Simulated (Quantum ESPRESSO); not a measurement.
**AgCl (Fm-3m): cell and dielectric tensors by ph.x**

Aim: the relaxed cell of AgCl (Fm-3m) and its electronic and static dielectric tensors, which screen a charged defect from its periodic copies.

Main program and level: Quantum ESPRESSO 7.5; Quantum ESPRESSO plane-wave DFT, PBEsol, GBRV 1.5 PBEsol potentials.

## 1. Starting point

It takes space group Fm-3m (No. 225, cubic). Conventional cell: a = 5.545 Å, b = 5.545 Å, c = 5.545 Å, α = 90.00°, β = 90.00°, γ = 90.00°. Nearest to Ag lie 6 Cl at 2.77 Å. Nearest to Cl lie 6 Ag at 2.77 Å. Farther neighbours and most contacts between anions are not listed.

## 2. Relaxing cell and atoms

Linear response needs a structure at rest, so cell and atoms are relaxed first, and a last SCF run takes the basis of the final cell.

Input file pw.in:

```
&CONTROL
  calculation = 'vc-relax'
  prefix = 'pwscf'
  outdir = './tmp'
  pseudo_dir = './pseudo'
  tprnfor = .true.
  tstress = .true.
  disk_io = 'low'
  nstep = 70
  forc_conv_thr = 0.00019
  etot_conv_thr = 0.0001
/
&SYSTEM
  ibrav = 0
  nat = 2
  ntyp = 2
  ecutwfc = 40
  ecutrho = 324
  nbnd = 17
  occupations = 'fixed'
/
&ELECTRONS
  conv_thr = 2d-09
  electron_maxstep = 100
  mixing_beta = 0.5
/
&IONS
  ion_dynamics = 'bfgs'
/
&CELL
  press_conv_thr = 0.3
/
ATOMIC_SPECIES
Ag   107.8682 ag_pbesol_v1.4.uspp.F.UPF
Cl    35.4500 cl_pbesol_v1.4.uspp.F.UPF
CELL_PARAMETERS angstrom
   0.0000000000    2.7726630000    2.7726630000
   2.7726630000    0.0000000000    2.7726630000
   2.7726630000    2.7726630000    0.0000000000
ATOMIC_POSITIONS crystal
Ag     0.0000000000    0.0000000000    0.0000000000
Cl     0.5000000000    0.5000000000    0.5000000000
K_POINTS automatic
8 8 8 0 0 0
```

Launch:

```sh
> OMP_NUM_THREADS=1 mpirun -n 4 pw.x -nk 4 -in pw.in > pw.out
```

The log of the run:

```text
[shortened: banners, details of potentials and solvers, and blank lines are left out]
     Message from routine setup:
     using ibrav=0 with symmetry is DISCOURAGED, use correct ibrav instead
     K-points division:     npool     =       4
     G-vector sticks info
     bravais-lattice index     =            0
     lattice parameter (alat)  =       7.4099  a.u.
     unit-cell volume          =     287.6854 (a.u.)^3
     number of atoms/cell      =            2
     number of atomic types    =            2
     number of electrons       =        26.00
     number of Kohn-Sham states=           17
     kinetic-energy cutoff     =      40.0000  Ry
     charge density cutoff     =     324.0000  Ry
     scf convergence threshold =      2.0E-09
     mixing beta               =       0.5000
     number of iterations used =            8  plain     mixing
     energy convergence thresh.=      1.0E-04
     force convergence thresh. =      1.9E-04
     press convergence thresh. =      3.0E-01
     Exchange-correlation= SLA  PW   PSX  PSC
                           (   1   4  10   8   0   0   0)
     nstep                     =           70
     crystal axes: (cart. coord. in units of alat)
               a(1) = (   0.000000   0.707107   0.707107 )
               a(2) = (   0.707107   0.000000   0.707107 )
               a(3) = (   0.707107   0.707107   0.000000 )
     PseudoPot. # 1 for Ag read from file:
     ag_pbesol_v1.4.uspp.F.UPF
     Pseudo is Ultrasoft + core correction, Zval = 19.0
[...]
PseudoPot. # 2 for Cl read from file:
     cl_pbesol_v1.4.uspp.F.UPF
     Pseudo is Ultrasoft + core correction, Zval =  7.0
[...]
atomic species   valence    mass     pseudopotential
     Ag               19.00   107.86820     Ag( 1.00)
     Cl                7.00    35.45000     Cl( 1.00)
     48 Sym. Ops., with inversion, found
     site n.     atom                  positions (alat units)
         1        Ag     tau(   1) = (   0.0000000   0.0000000   0.0000000  )
         2        Cl     tau(   2) = (   0.7071068   0.7071068   0.7071068  )
     number of k points=    29
                       cart. coord. in units 2pi/alat
        k(    1) = (   0.0000000   0.0000000   0.0000000), wk =   0.0039062
        k(    2) = (   0.0883883   0.0883883  -0.0883883), wk =   0.0312500
[...]
Dense  grid:    28475 G-vectors     FFT dimensions: (  45,  45,  45)
     Smooth grid:     9841 G-vectors     FFT dimensions: (  30,  30,  30)
     starting charge      25.4999, renormalised to      26.0000
     Self-consistent Calculation
     iteration #  1     ecut=    40.00 Ry     beta= 0.50
     total energy              =    -328.49028890 Ry
     estimated scf accuracy    <       0.73836896 Ry
     iteration #  2     ecut=    40.00 Ry     beta= 0.50
[...]
total energy              =    -328.80699032 Ry
     estimated scf accuracy    <       0.00000015 Ry
     iteration #  8     ecut=    40.00 Ry     beta= 0.50
[...]
k = 0.0000 0.0000 0.0000 (  1243 PWs)   bands (ev):
   -81.6762 -45.2207 -45.2207 -45.2207  -7.1177   5.5449   5.5449   5.5449
     5.5835   5.5835   5.6968   5.6968   5.6968   8.7564  18.6034  18.6034
[...]
k = 0.0884 0.0884-0.0884 (  1242 PWs)   bands (ev):
   -81.6762 -45.2211 -45.2207 -45.2207  -7.0557   4.8350   4.9022   4.9022
     5.6006   5.6006   5.8381   6.4470   6.4470   9.4905  17.2811  18.2990
[...]
[... the bands of further k-points are left out ...]
     highest occupied, lowest unoccupied level (ev):     8.0233    8.7564
!    total energy              =    -328.80699035 Ry
     estimated scf accuracy    <          6.5E-10 Ry
[...]
convergence has been achieved in   8 iterations
     Forces acting on atoms (cartesian axes, Ry/au):
[...]
0.00000000  -0.00022525  -0.00000000            0.00      -33.13       -0.00
[...]
number of scf cycles    =   1
     number of bfgs steps    =   0
     enthalpy           new  =    -328.8069903473 Ry
     new trust radius        =       0.0191023844 bohr
[...]
new unit-cell volume =    282.85272 a.u.^3 (    41.91445 Ang^3 )
[...]
CELL_PARAMETERS (angstrom)
   0.000000000   2.757049663   2.757049663
   2.757049663  -0.000000000   2.757049663
[...]
ATOMIC_POSITIONS (crystal)
Ag               0.0000000000        0.0000000000        0.0000000000
Cl               0.5000000000        0.5000000000        0.5000000000
[...]
Self-consistent Calculation
[...]
k = 0.0000 0.0000 0.0000 (  1243 PWs)   bands (ev):
[...]
k = 0.0897 0.0897-0.0897 (  1242 PWs)   bands (ev):
[...]
[... the bands of further k-points are left out ...]
     highest occupied, lowest unoccupied level (ev):     8.7619    9.4873
!    total energy              =    -328.80892274 Ry
[...]
convergence has been achieved in   6 iterations
     Forces acting on atoms (cartesian axes, Ry/au):
[...]
Total force =     0.000000     Total SCF correction =     0.000000
          total   stress  (Ry/bohr**3)                   (kbar)     P=      -13.29
[...]
number of scf cycles    =   3
     number of bfgs steps    =   2
     enthalpy           old  =    -328.8079621141 Ry
     enthalpy           new  =    -328.8089227373 Ry
     CASE: enthalpy          _new < enthalpy          _old
     new trust radius        =       0.0293608506 bohr
[...]
new unit-cell volume =    268.45731 a.u.^3 (    39.78127 Ang^3 )
[...]
CELL_PARAMETERS (angstrom)
[...]
ATOMIC_POSITIONS (crystal)
[...]
Self-consistent Calculation
[...]
k = 0.0000 0.0000 0.0000 (  1243 PWs)   bands (ev):
[...]
k = 0.0903 0.0903-0.0903 (  1242 PWs)   bands (ev):
[...]
[... the bands of further k-points are left out ...]
     highest occupied, lowest unoccupied level (ev):     9.1763    9.9015
!    total energy              =    -328.80921600 Ry
[...]
convergence has been achieved in   4 iterations
     Forces acting on atoms (cartesian axes, Ry/au):
[...]
Total force =     0.000000     Total SCF correction =     0.000000
          total   stress  (Ry/bohr**3)                   (kbar)     P=       -0.10
[...]
bfgs converged in   5 scf cycles and   4 bfgs steps
[...]
End of BFGS Geometry Optimization
     Final enthalpy           =    -328.8092160049 Ry
[...]
new unit-cell volume =    269.42434 a.u.^3 (    39.92457 Ang^3 )
[...]
CELL_PARAMETERS (angstrom)
[...]
ATOMIC_POSITIONS (crystal)
[...]
Self-consistent Calculation
[...]
End of self-consistent calculation
          k = 0.0000 0.0000 0.0000 (  1139 PWs)   bands (ev):
   -80.7468 -44.2929 -44.2929 -44.2929  -6.4253   6.4076   6.4076   6.4076
     6.4509   6.4509   6.5746   6.5746   6.5746   9.9020  19.7153  19.7153
    19.7153
          k = 0.0903 0.0903-0.0903 (  1167 PWs)   bands (ev):
   -80.7468 -44.2938 -44.2935 -44.2935  -6.3513   5.6285   5.7015   5.7015
     6.4725   6.4725   6.7432   7.4045   7.4045  10.6746  18.3771  19.4377
    19.4377
     [... the bands of further k-points are left out ...]
     highest occupied, lowest unoccupied level (ev):     9.1761    9.9020
!    total energy              =    -328.80827496 Ry
[...]
The total energy is the sum of the following terms:
     one-electron contribution =    -177.70374312 Ry
     hartree contribution      =      98.63575291 Ry
     xc contribution           =     -38.11873494 Ry
     ewald contribution        =    -211.62154982 Ry
     convergence has been achieved in  11 iterations
     Forces acting on atoms (cartesian axes, Ry/au):
     atom    1 type  1   force =    -0.00000000   -0.00000000    0.00000000
     atom    2 type  2   force =     0.00000000    0.00000000   -0.00000000
     Total force =     0.000000     Total SCF correction =     0.000000
          total   stress  (Ry/bohr**3)                   (kbar)     P=       -0.04
  -0.00000029  -0.00000000  -0.00000000           -0.04       -0.00       -0.00
  -0.00000000  -0.00000029  -0.00000000           -0.00       -0.04       -0.00
[...]
JOB DONE.
```

Elapsed: 20 s, on 4 MPI ranks of Arm Neoverse V1, shared host; peak memory 0.33 GiB.

The volume goes from 42.63 to 39.92 Å³, a change of -6.3 %.

## 3. Response to a field and to displacements

After an SCF run on the relaxed cell, ph.x solves the response to a uniform field (electronic tensor, Born charges) and to each displacement at the zone centre; dynmat.x imposes the sum rule and adds the polar modes' share, which gives the static tensor.

Input file pw.in:

```
&CONTROL
  calculation = 'scf'
  prefix = 'pwscf'
  outdir = './tmp'
  pseudo_dir = './pseudo'
  tprnfor = .true.
  disk_io = 'low'
/
&SYSTEM
  ibrav = 0
  nat = 2
  ntyp = 2
  ecutwfc = 40
  ecutrho = 324
  nbnd = 17
  occupations = 'fixed'
/
&ELECTRONS
  conv_thr = 2d-09
  electron_maxstep = 100
  mixing_beta = 0.5
/
ATOMIC_SPECIES
Ag   107.8682 ag_pbesol_v1.4.uspp.F.UPF
Cl    35.4500 cl_pbesol_v1.4.uspp.F.UPF
CELL_PARAMETERS angstrom
   0.0000000000    2.7127102538    2.7127102538
   2.7127102538    0.0000000000    2.7127102538
   2.7127102538    2.7127102538    0.0000000000
ATOMIC_POSITIONS crystal
Ag     0.0000000000    0.0000000000    0.0000000000
Cl     0.5000000000    0.5000000000    0.5000000000
K_POINTS automatic
8 8 8 0 0 0
```

Input file ph.in:

```
dielectric tensors
&INPUTPH
  prefix = 'pwscf'
  outdir = './tmp'
  tr2_ph = 1d-15
  epsil = .true.
  trans = .true.
  fildyn = 'dyn'
  alpha_mix(1) = 0.5
/
0.0 0.0 0.0
```

Input file dynmat.in:

```
&INPUT
  fildyn = 'dyn'
  asr = 'crystal'
  lperm = .true.
/
```

Launch:

```sh
> OMP_NUM_THREADS=1 mpirun -n 4 pw.x -nk 4 -in pw.in > pw.out
> OMP_NUM_THREADS=1 mpirun -n 4 ph.x -nk 4 -in ph.in > ph.out
> OMP_NUM_THREADS=1 dynmat.x -in dynmat.in > dynmat.out
```

The log of the run:

```text
[shortened: banners, details of potentials and solvers, and blank lines are left out]
[banner, memory and clock lines left out]
     ./tmp/pwscf.save/
     IMPORTANT: XC functional enforced from input :
     Exchange-correlation= PBESOL
                           (   1   4  10   8   0   0   0)
     Any further DFT definition will be discarded
     Please, verify this is what you really want
     G-vector sticks info
     Number and degeneracy of irreps per q-point
       N         xq(1)         xq(2)         xq(3)   N irreps
       1   0.000000000   0.000000000   0.000000000       2
        3   3
     Calculation of q =    0.0000000   0.0000000   0.0000000
     dielectric tensors
     bravais-lattice index     =            0
     lattice parameter (alat)  =       7.2497  a.u.
     unit-cell volume          =     269.4243 (a.u.)^3
     number of atoms/cell      =            2
     number of atomic types    =            2
     kinetic-energy cut-off    =      40.0000  Ry
     charge density cut-off    =     324.0000  Ry
     convergence threshold     =      1.0E-15
     beta                      =       0.5000
     number of iterations used =            4
     Exchange-correlation= PBESOL
                           (   1   4  10   8   0   0   0)
     crystal axes: (cart. coord. in units of alat)
               a(1) = (  0.0000  0.7071  0.7071 )
               a(2) = (  0.7071  0.0000  0.7071 )
               a(3) = (  0.7071  0.7071  0.0000 )
     Atoms inside the unit cell:
     site n.  atom      mass           positions (alat units)
        1  Ag    107.8682   tau(    1) = (    0.00000    0.00000    0.00000  )
        2  Cl     35.4500   tau(    2) = (    0.70711    0.70711    0.70711  )
     Computing dynamical matrix for
                    q = (   0.0000000   0.0000000   0.0000000 )
     49 Sym.Ops. (with q -> -q+G )
     G cutoff =  431.3401  (  26469 G-vectors)     FFT grid: ( 45, 45, 45)
     G cutoff =  213.0075  (   9257 G-vectors)  smooth grid: ( 30, 30, 30)
     number of k points=    29
                       cart. coord. in units 2pi/alat
        k(    1) = (   0.0000000   0.0000000   0.0000000), wk =   0.0039062
        k(    2) = (   0.0883883   0.0883883  -0.0883883), wk =   0.0312500
[...]
PseudoPot. # 1 for Ag read from file:
     ag_pbesol_v1.4.uspp.F.UPF
     Pseudo is Ultrasoft + core correction, Zval = 19.0
[...]
PseudoPot. # 2 for Cl read from file:
     cl_pbesol_v1.4.uspp.F.UPF
     Pseudo is Ultrasoft + core correction, Zval =  7.0
[...]
Mode symmetry, O_h (m-3m)  point group:
     Electric field:
     Dielectric constant
     Born effective charges as d Force / d E
     Atomic displacements:
     There are    2 irreducible representations
     Representation     1      3 modes -  To be done
     Representation     2      3 modes -  To be done
     Alpha used in Ewald sum =   2.8000
     Electric Fields Calculation
      thresh= 1.000E-02 alpha_mix =  0.500 |ddv_scf|^2 =  6.166E-08
      thresh= 2.483E-05 alpha_mix =  0.500 |ddv_scf|^2 =  2.022E-09
      thresh= 4.497E-06 alpha_mix =  0.500 |ddv_scf|^2 =  2.368E-10
      thresh= 1.539E-06 alpha_mix =  0.500 |ddv_scf|^2 =  2.449E-11
      thresh= 4.949E-07 alpha_mix =  0.500 |ddv_scf|^2 =  2.389E-13
      thresh= 4.888E-08 alpha_mix =  0.500 |ddv_scf|^2 =  3.859E-15
      thresh= 6.212E-09 alpha_mix =  0.500 |ddv_scf|^2 =  2.231E-16
     End of electric fields calculation
          Dielectric constant in cartesian axis
          (       5.556081934       0.000000000       0.000000000 )
          (       0.000000000       5.556081934       0.000000000 )
          (       0.000000000       0.000000000       5.556081934 )
          Effective charges (d Force / dE) in cartesian axis without acoustic sum rule applied (asr)
           atom    1  Ag    Mean Z*:        1.41136
      Ex  (        1.41136        0.00000        0.00000 )
      Ey  (        0.00000        1.41136        0.00000 )
      Ez  (        0.00000        0.00000        1.41136 )
           atom    2  Cl    Mean Z*:       -1.41681
      Ex  (       -1.41681        0.00000        0.00000 )
      Ey  (       -0.00000       -1.41681        0.00000 )
      Ez  (        0.00000        0.00000       -1.41681 )
          Effective charges Sum: Mean:       -0.00545
             -0.00545        0.00000        0.00000
              0.00000       -0.00545        0.00000
[...]
Effective charges (d Force / dE) in cartesian axis with asr applied:
           atom    1  Ag    Mean Z*:        1.41408
      E*x (        1.41408        0.00000        0.00000 )
      E*y (        0.00000        1.41408        0.00000 )
      E*z (        0.00000        0.00000        1.41408 )
           atom    2  Cl    Mean Z*:       -1.41408
      E*x (       -1.41408       -0.00000       -0.00000 )
      E*y (       -0.00000       -1.41408       -0.00000 )
      E*z (       -0.00000       -0.00000       -1.41408 )
     Representation #   1 modes #   1   2   3
     Self-consistent Calculation
[...]
Self-consistent Calculation
      thresh= 1.000E-02 alpha_mix =  0.500 |ddv_scf|^2 =  4.937E-06
      thresh= 2.222E-04 alpha_mix =  0.500 |ddv_scf|^2 =  1.071E-07
      thresh= 3.272E-05 alpha_mix =  0.500 |ddv_scf|^2 =  1.534E-09
      thresh= 3.916E-06 alpha_mix =  0.500 |ddv_scf|^2 =  1.036E-10
      thresh= 1.018E-06 alpha_mix =  0.500 |ddv_scf|^2 =  7.794E-13
      thresh= 8.828E-08 alpha_mix =  0.500 |ddv_scf|^2 =  6.588E-15
      thresh= 8.117E-09 alpha_mix =  0.500 |ddv_scf|^2 =  1.168E-15
      thresh= 3.418E-09 alpha_mix =  0.500 |ddv_scf|^2 =  3.336E-18
     End of self-consistent calculation
     Convergence has been achieved
     Number of q in the star =    1
     List of q in the star:
          1   0.000000000   0.000000000   0.000000000
          Dielectric constant in cartesian axis
          (       5.556081934       0.000000000       0.000000000 )
          (       0.000000000       5.556081934       0.000000000 )
          (       0.000000000       0.000000000       5.556081934 )
          Effective charges (d Force / dE) in cartesian axis without acoustic sum rule applied (asr)
           atom    1  Ag    Mean Z*:        1.41136
      Ex  (        1.41136        0.00000        0.00000 )
      Ey  (        0.00000        1.41136        0.00000 )
      Ez  (        0.00000        0.00000        1.41136 )
           atom    2  Cl    Mean Z*:       -1.41681
      Ex  (       -1.41681        0.00000        0.00000 )
      Ey  (       -0.00000       -1.41681        0.00000 )
      Ez  (        0.00000        0.00000       -1.41681 )
          Effective charges Sum: Mean:       -0.00545
             -0.00545        0.00000        0.00000
              0.00000       -0.00545        0.00000
[...]
Effective charges (d Force / dE) in cartesian axis with asr applied:
           atom    1  Ag    Mean Z*:        1.41408
      E*x (        1.41408        0.00000        0.00000 )
      E*y (        0.00000        1.41408        0.00000 )
      E*z (        0.00000        0.00000        1.41408 )
           atom    2  Cl    Mean Z*:       -1.41408
      E*x (       -1.41408       -0.00000       -0.00000 )
      E*y (       -0.00000       -1.41408       -0.00000 )
      E*z (       -0.00000       -0.00000       -1.41408 )
     Diagonalizing the dynamical matrix
     q = (    0.000000000   0.000000000   0.000000000 )
 **************************************************************************
     freq (    1) =      -0.026209 [THz] =      -0.874233 [cm-1]
     freq (    2) =      -0.026209 [THz] =      -0.874233 [cm-1]
     freq (    3) =      -0.026209 [THz] =      -0.874233 [cm-1]
     freq (    4) =       3.707348 [THz] =     123.663808 [cm-1]
     freq (    5) =       3.707348 [THz] =     123.663808 [cm-1]
     freq (    6) =       3.707348 [THz] =     123.663808 [cm-1]
 **************************************************************************
     Mode symmetry, O_h (m-3m)  point group:
     freq (   1-   3) =         -0.9  [cm-1]   --> T_1u G_15  G_4- I
     freq (   4-   6) =        123.7  [cm-1]   --> T_1u G_15  G_4- I
     INITIALIZATION:
     DIELECTRIC CONSTANT AND EFFECTIVE CHARGES:
     DYNAMICAL MATRIX:
      Additional routines
```

Run time: 97 s. Hardware: 4 MPI ranks; peak memory 0.44 GiB.

dynmat.x ends with

```
# mode   [cm-1]    [THz]      IR
    1      0.00    0.0000    0.0000
    2      0.00    0.0000    0.0000
    3      0.00    0.0000    0.0000
    4    123.88    3.7139    1.7291
    5    123.88    3.7139    1.7291
    6    123.88    3.7139    1.7291

Electronic dielectric permittivity tensor (relative, adimensional)
         5.556082    0.000000    0.000000
         0.000000    5.556082    0.000000
         0.000000    0.000000    5.556082

 ... with zone-center polar mode contributions
        11.574647    0.000000    0.000000
         0.000000   11.574647    0.000000
         0.000000    0.000000   11.574647
```

Electronic dielectric tensor:

```
5.56 0.00 0.00
0.00 5.56 0.00
0.00 0.00 5.56
```

Static dielectric tensor:

```
11.57  0.00  0.00
 0.00 11.57  0.00
 0.00  0.00 11.57
```

Optical modes at the zone centre without the long-range field (cm⁻¹): 124, 124, 124.

## 4. Outcome

```json
{"electronic dielectric constant, mean": "5.56", "static dielectric constant, mean": "11.57", "lowest optical mode": "124 cm⁻¹", "highest optical mode without the long-range field": "124 cm⁻¹"}
```

The electrons alone screen by 5.56 on average and the ions raise this to 11.57, so the ions give 52 % of the static constant. All optical modes are real, so the cell is stable against zone-centre distortions; other wavevectors weren't tested. A semilocal functional tends to give too large an electronic constant, the mesh wasn't converged for it, and all is harmonic and at 0 K.

[Logs are printed without paths, hosts, clocks, repeated set-up lines and the standing remarks that a program may print on its own settings, such as how far it seeks lower states.]

[Hosts, paths, dates, database ids (printed as entryN), source tags and the programs' standing remarks are cut or masked in the printed files.]
